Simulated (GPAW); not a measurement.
# A GW chain in GPAW: BiTeI (P3m1), part 2 of 2

How does a plane-wave GW calculation on BiTeI (P3m1) run from the first input to the gap?

GPAW 26.7.0; LDA and many-body steps on it, plane waves. Known limits of the many-body steps: not at the basis limit; no spin-orbit coupling; coarse k mesh.

So far. Step 3 (Bands along the symmetry lines): The gap is 1.081 eV, −0.030 eV from the run before at this level. Step 4 (Empty states on the mesh, 3×3×4 mesh, 263 bands): On this mesh the gap is 1.197 eV. The earlier step found 1.111 eV, so this mesh misses an edge.

## 5. Screening and self-energy, 3×3×4 mesh, 253 bands, screening to 100 eV

G0W0 replaces the xc potential by the self-energy, built once from these orbitals. Only a window of levels is corrected, while the sums run over the empty bands that the input names.

This step: G0W0 on LDA, plane waves, PAW.

run.py

```python
import json
import numpy as np
from gpaw.mpi import world
from gpaw.response.g0w0 import G0W0

gw = G0W0('full.gpw',
    filename='gw',
    kpts=[0, 2],
    bands=(12, 16),
    ecut=100,
    nbands=253,
    integrate_gamma='WS',
    ppa=True)
gw.calculate()
res = {mode: {k: v for k, v in r.items() if k != 'sigma_eskwn'}
       for mode, r in gw.all_results.items()}

if world.rank == 0:
    with open('result.json', 'w') as f:
        json.dump(res, f, default=lambda x: x.tolist())
```

Started as:

```sh
$ mpirun -n 4 gpaw python run.py
```

Numbers of over 12 decimals in the logs are rounded to 6 here.

The program printed:

```text
Using integrator: PointIntegrator
FrequencyGridDescriptor(from 0.000+0.000j to 0.000+27.211j eV, 2 points)
Nonperiodic BCs:  [False False False]
Using integrator: PointIntegrator
FrequencyGridDescriptor(from 0.000+0.000j to 0.000+27.211j eV, 2 points)
Nonperiodic BCs:  [False False False]
  ___  _ _ _
 |   || | | |
 | | || | | |
 |__ ||_____|
 |___|

BZ k-points: Symmetries present (total): 6

  [... matrices ...]
36 k-points: 3 x 3 x 4 Monkhorst-Pack grid + [0.000000,0.000000,1/8]
10 k-points in the irreducible part of the Brillouin zone
       k-points in crystal coordinates                weights
   0:     0.00000000    0.00000000    0.00000000          1/36
   1:     0.00000000    0.00000000    0.25000000          2/36
   2:     0.00000000    0.00000000    0.50000000          1/36
   3:     0.33333333    0.00000000   -0.25000000          6/36
   4:     0.33333333    0.00000000    0.00000000          6/36
   5:     0.33333333    0.00000000    0.25000000          6/36
   6:     0.33333333    0.00000000    0.50000000          6/36
   7:     0.33333333    0.33333333    0.00000000          2/36
   8:     0.33333333    0.33333333    0.25000000          4/36
   9:     0.33333333    0.33333333    0.50000000          2/36

Distributing spins, k-points and bands (1 x 2 x 4) over 4 processes
Number of blocks: 1

Quasi particle states:
k-points (IBZ indices): [0, 2]
Band range: (12, 16)
  [... matrices ...]
Computational parameters:
Plane wave cut-off: 100 eV
Number of bands: 253
Coulomb cutoff: None
Broadening: 0.1 eV

fxc modes: GW
Kernel: RPA
Using Godby-Needs plasmon-pole approximation:
  Fitting energy: i*E0, E0 = 1.000 Hartree
Summing all q:

Calculating screened Coulomb potential
No Coulomb truncation
FrequencyGridDescriptor(from 0.000+0.000j to 0.000+27.211j eV, 2 points)
Removing empty qpoint cache files...

Calculating chi0 body with:
    Ground state adapter containing:
    Number of spins: 1
    Number of kpoints: 36
    Number of irreducible kpoints: 10
    Number of completely occupied states: 14
    Number of partially occupied states: 14
    Occupied states memory: 4.306640625 M / cpu

    Linear response parametrization:
    q_c: [0.0, 0.0, 0.0]
    Number of frequency points: 2
    Planewave cutoff: 100.0
    Number of bands: 253
    Number of planewaves: 263
    Broadening (eta): 1e-06
    comm.size: 4
    kncomm.size: 4
    blockcomm.size: 1

    Memory estimate of potentially large arrays:
        chi0_wGG: 2.110870 M / cpu
Integrating chi0 body.

Symmetries of q_c:
    Direct symmetries (Uq -> q): 6
    Indirect symmetries (TUq -> q): 6
In total 12 allowed symmetries.

  [... matrices ...]
10 groups of equivalent kpoints. 72.222222% reduction.

Integral kind: response function
Integrating chi0 head and wings.

Symmetries of q_c:
    Direct symmetries (Uq -> q): 6
    Indirect symmetries (TUq -> q): 6
In total 12 allowed symmetries.

  [... matrices ...]
10 groups of equivalent kpoints. 72.222222% reduction.

Integral kind: response function wings

Calculating chi0 body with:
    Ground state adapter containing:
    Number of spins: 1
    Number of kpoints: 36
    Number of irreducible kpoints: 10
    Number of completely occupied states: 14
    Number of partially occupied states: 14
    Occupied states memory: 4.306640625 M / cpu

[... the further q-points ...]

Results:
f:      Occupation numbers
eps:     KS-eigenvalues [eV]
vxc:     KS vxc [eV]
exx:     Exact exchange [eV]
sigma:   Self-energies [eV]
dsigma:  Self-energy derivatives
Z:       Renormalization factors
qp:      QP-energies [eV]

k-point 0 (0): (0.000, 0.000, 0.000)                GW
band       f     eps     vxc     exx   sigma  dsigma       Z      qp
                                                                   GW
  12   1.000   3.075 -14.596 -16.406   1.473  -0.284   0.779   2.813
  13   1.000   3.366 -14.164 -15.426   1.113  -0.278   0.782   3.250
  14   0.000   5.331 -13.225  -9.457  -3.160  -0.263   0.792   5.812
  15   0.000   6.124 -14.007 -10.239  -3.132  -0.267   0.789   6.626

k-point 1 (2): (0.000, 0.000, 0.500)                GW
band       f     eps     vxc     exx   sigma  dsigma       Z      qp
                                                                   GW
  12   1.000   3.241 -14.821 -16.582   1.438  -0.283   0.780   2.989
  13   1.000   3.854 -14.460 -15.084   0.627  -0.272   0.786   3.856
  14   0.000   5.051 -13.453  -9.765  -3.053  -0.255   0.797   5.557
  15   0.000   5.877 -13.612  -9.966  -3.056  -0.263   0.792   6.345
```

It took 2.5 min on 4 MPI ranks of Intel Xeon Platinum 8259CL at 2.50GHz (Skylake/Cascade Lake), shared host; peak memory 1.7 GiB; 10 min of CPU time.

This step gave:

```
G0W0 gap on the points computed              : 1.701 eV
least direct G0W0 gap on the computed points : 1.701 eV
Z at the valence top                         : 0.7861
Z at the conduction bottom                   : 0.7965
starting gap on the mesh                     : 1.197 eV
k of the valence top                         : 0, 0, 0.5
k of the conduction bottom                   : 0, 0, 0.5
```

The gap on the mesh goes from 1.20 eV to 1.70 eV, a correction of +0.50 eV. The start differs from the 1.11 eV found before because the two sample other k points.

Limits: finite bands, cutoff and mesh; no spin-orbit coupling; coarse k mesh. v1 is the top filled band, c1 the lowest empty one. Levels before and after the correction, in eV, zero at the valence-band top of each column:

```csv
,conduction bottom,valence top
Kohn-Sham,1.20,0.00
G0W0,1.70,0.00
```

```csv
,level,energy (eV)
Kohn-Sham,(0 0 0.5) v2,-0.612
Kohn-Sham,(0 0 0.5) v1,0.000
Kohn-Sham,(0 0 0.5) c1,1.197
Kohn-Sham,(0 0 0.5) c2,2.023
G0W0,(0 0 0.5) v2,-0.867
G0W0,(0 0 0.5) v1,0.000
G0W0,(0 0 0.5) c1,1.701
G0W0,(0 0 0.5) c2,2.489
```

## 6. Where the time went

Times are wall times on 4 MPI ranks of Intel Xeon Platinum 8259CL at 2.50GHz (Skylake/Cascade Lake), shared host, good to a factor of about two.

| step | time | share | memory (GiB) |
| --- | --- | --- | --- |
| ground state | 11 s | 5 % | 0.73 |
| bands along the symmetry lines | 20 s | 9 % | 0.87 |
| empty states on the mesh | 38 s | 17 % | 2.6 |
| screening and self-energy | 2.5 min | 68 % | 1.7 |

## 7. What came out

```
LDA gap                              : 1.08 eV, indirect
G0W0 gap on the mesh                 : 1.70 eV
G0W0 gap over the zone (rigid shift) : 1.59 eV
GW settings                          : 3×3×4 mesh, 253 bands, screening to 100 eV, Godby-Needs plasmon pole
known limits                         : not at the basis limit; no spin-orbit coupling; coarse k mesh
```

In words: G0W0 moves the gap on the mesh from 1.20 eV to 1.70 eV (+0.50 eV), with Z of 0.79 and 0.80 at the edges. The mesh misses the band edges by 0.12 eV in all; a rigid shift gives 1.59 eV for the zone. Only 2 of the mesh's irreducible points were corrected, so a valley elsewhere could overtake. The dearest step here is «screening and self-energy». Against experiment, by G0W0@LDA: the gap of 1.59 eV lies +1.21 eV from the measured 0.38 eV (kind not stated, quoted 2013). The calculation has static nuclei and no excitons; a measured gap holds zero-point and thermal motion, which mostly lowers it. A miss this large is more than these effects usually give: tightly bound excitons can cover part of it, absorption edges can read low, one-shot GW can overshoot, and the runs shown don't tell these apart. Bands and cutoff are finite, so the gap is not at the basis limit. The miss can reach some tenths of an eV and take either sign; the mesh is an error of its own. These stock PAW sets were not made for GW; the filled d or f shell of I and Te lies in the frozen core, which bears on start and correction. In the G0W0 run levels were corrected at 2 k points alone, so a gap called «on the mesh» is the least over those, and an edge elsewhere would be missed. A denser mesh or path gives a starting gap of 1.08 eV: the GW mesh misses a band edge, so its gaps are not the fundamental one. The 3×3×4 mesh is coarse for this cell, which bears on the long-range parts of exchange and screening. Where an edge is built on 6p states of lead, bismuth or thallium, scalar-relativistic gaps usually stand too wide, by a few tenths to over one eV. The many-body steps are scalar-relativistic: spin-orbit coupling is not in them.

[Paths, hosts, dates, memory and timing lines, banners, echoed tables and standing remarks are left out of the program output.]

[Logs are printed without paths, hosts, clocks, repeated set-up lines and the standing remarks that a program may print on its own settings, such as how far it seeks lower states.]

[Runs of the session that timed out or met a known fault of the program may be left out.]

[Hosts, paths, dates, database ids (printed as entryN), source tags and the programs' standing remarks are cut or masked in the printed files.]
